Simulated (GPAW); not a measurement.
# Se K edge of the forms of HgSe

How far does the Se K near-edge structure depend on which form of HgSe is probed?

Each spectrum comes from a core-hole supercell calculation (GPAW, LDA, excited-electron core hole (neutral cell), supercells with 6.1 to 7.1 Å between holes, Gaussian full width 2.33 eV up to 4 eV, rising linearly to 3.5 eV at 25 eV, without spin-orbit coupling). Logs are left out.

## 1. The absorbers

| crystal | absorber's surroundings | first and strongest maxima up to 30 eV above its own zero, eV (height) |
| --- | --- | --- |
| HgSe (F-43m) | 4 Hg at 2.63 Å (tetrahedral, site symmetry -43m) | 1.2 eV (1.41), 5.2 eV (1.58), 13.6 eV (1.22) and 29.0 eV (1.25) |
| HgSe (Fm-3m) | 6 Hg at 2.90 Å (octahedral, site symmetry m-3m) | 1.8 eV (1.25), 6.6 eV (2.13), 17.6 eV (1.06) and 25.6 eV (1.63) |

Volume per atom: 28.07 Å³ (F-43m) and 24.51 Å³ (Fm-3m).

## 2. The spectra

Energy from each crystal's own zero; each curve has a mean of 1 over its first 20 eV:

| E (eV) | HgSe F-43m | HgSe Fm-3m |
| --- | --- | --- |
| -2.00 | 0.05 | 0.01 |
| -1.25 | 0.21 | 0.05 |
| -0.50 | 0.58 | 0.20 |
| 0.25 | 1.07 | 0.54 |
| 1.00 | 1.39 | 0.99 |
| 1.75 | 1.33 | 1.24 |
| 2.50 | 1.14 | 1.13 |
| 3.25 | 1.15 | 0.88 |
| 4.00 | 1.33 | 0.84 |
| 4.75 | 1.53 | 1.14 |
| 5.50 | 1.57 | 1.64 |
| 6.25 | 1.38 | 2.07 |
| 7.00 | 1.07 | 2.06 |
| 7.75 | 0.82 | 1.62 |
| 8.50 | 0.66 | 1.12 |
| 9.25 | 0.55 | 0.78 |
| 10.00 | 0.52 | 0.58 |
| 10.75 | 0.60 | 0.44 |
| 11.50 | 0.78 | 0.38 |
| 12.25 | 1.00 | 0.40 |
| 13.00 | 1.18 | 0.51 |
| 13.75 | 1.22 | 0.66 |
| 14.50 | 1.10 | 0.80 |
| 15.25 | 0.93 | 0.90 |
| 16.00 | 0.82 | 0.98 |
| 16.75 | 0.78 | 1.04 |
| 17.50 | 0.76 | 1.06 |
| 18.25 | 0.73 | 1.04 |
| 19.00 | 0.72 | 1.01 |
| 19.75 | 0.78 | 0.99 |
| 20.50 | 0.91 | 0.99 |
| 21.25 | 1.05 | 1.00 |
| 22.00 | 1.11 | 1.05 |
| 22.75 | 1.08 | 1.15 |
| 23.50 | 1.02 | 1.29 |
| 24.25 | 0.97 | 1.46 |
| 25.00 | 0.97 | 1.60 |
| 25.75 | 0.99 | 1.62 |
| 26.50 | 1.03 | 1.52 |
| 27.25 | 1.09 | 1.35 |
| 28.00 | 1.18 | 1.18 |
| 28.75 | 1.25 | 1.03 |
| 29.50 | 1.23 | 0.92 |
| 30.25 | 1.14 | 0.88 |
| 31.00 | 1.02 | 0.90 |
| 31.75 | 0.94 | 0.98 |

## 3. Reading

After the best relative shift (up to 4 eV allowed) the shapes differ by 27 % r.m.s. (of the curve's own r.m.s. level). Between 0 and 30 eV on the axis shown, they part most near 7.0 eV, where HgSe (Fm-3m) is higher by 1.0. The computed edges of the forms differ. How much of a difference is left by the finite cells wasn't tested for these crystals. A K edge sees empty p states on the absorber.

The script folds with a Gaussian, whereas the core hole's own line is a Lorentzian, so the onset is too steep and the first peak too high. Lifetime broadening is put in by hand, and intensities beyond about 20 eV depend on it. Meshes are coarse enough for small ripples in HgSe (F-43m) and HgSe (Fm-3m). Some cells keep the holes under 6.5 Å apart, so shapes are probably not fully converged. The structures are entries of the Crystallography Open Database and the Materials Project (computed), used as given.

Wall times in the study that this comes from, which may hold more runs than are used here (GPAW, LDA, HgSe, cutoff 430 eV), on shared hosts:

| run | atoms | k-mesh | spectrum's k-mesh | empty bands | core hole | hardware | runs | wall time |
| --- | --- | --- | --- | --- | --- | --- | --- | --- |
| SCF | 2 | 7×7×7 | – | – | – | 4 MPI ranks of Arm Neoverse V2 | 1 | 3.9 s |
| SCF | 12 | 3×3×3 | – | – | – | 4 MPI ranks of Arm Neoverse V2 | 1 | 42 s |
| core-level spectrum | 12 | 3×3×3 | 3×3×3 | 177 | XCH | 4 MPI ranks of Arm Neoverse V2 | 1 | 3 min |
| SCF | 2 | 7×7×7 | – | – | – | 2 MPI ranks of Arm Neoverse V2 | 1 | 6.2 s |
| SCF | 8 | 3×3×3 | – | – | – | 2 MPI ranks of Arm Neoverse V2 | 4 | 21 to 24 s each |
| core-level spectrum | 8 | 3×3×3 | 3×3×3 | 136 | XCH | 2 MPI ranks of Arm Neoverse V2 | 1 | 76 s |

[Hosts, paths, dates, database ids (printed as entryN), source tags and the programs' standing remarks are cut or masked in the printed files.]
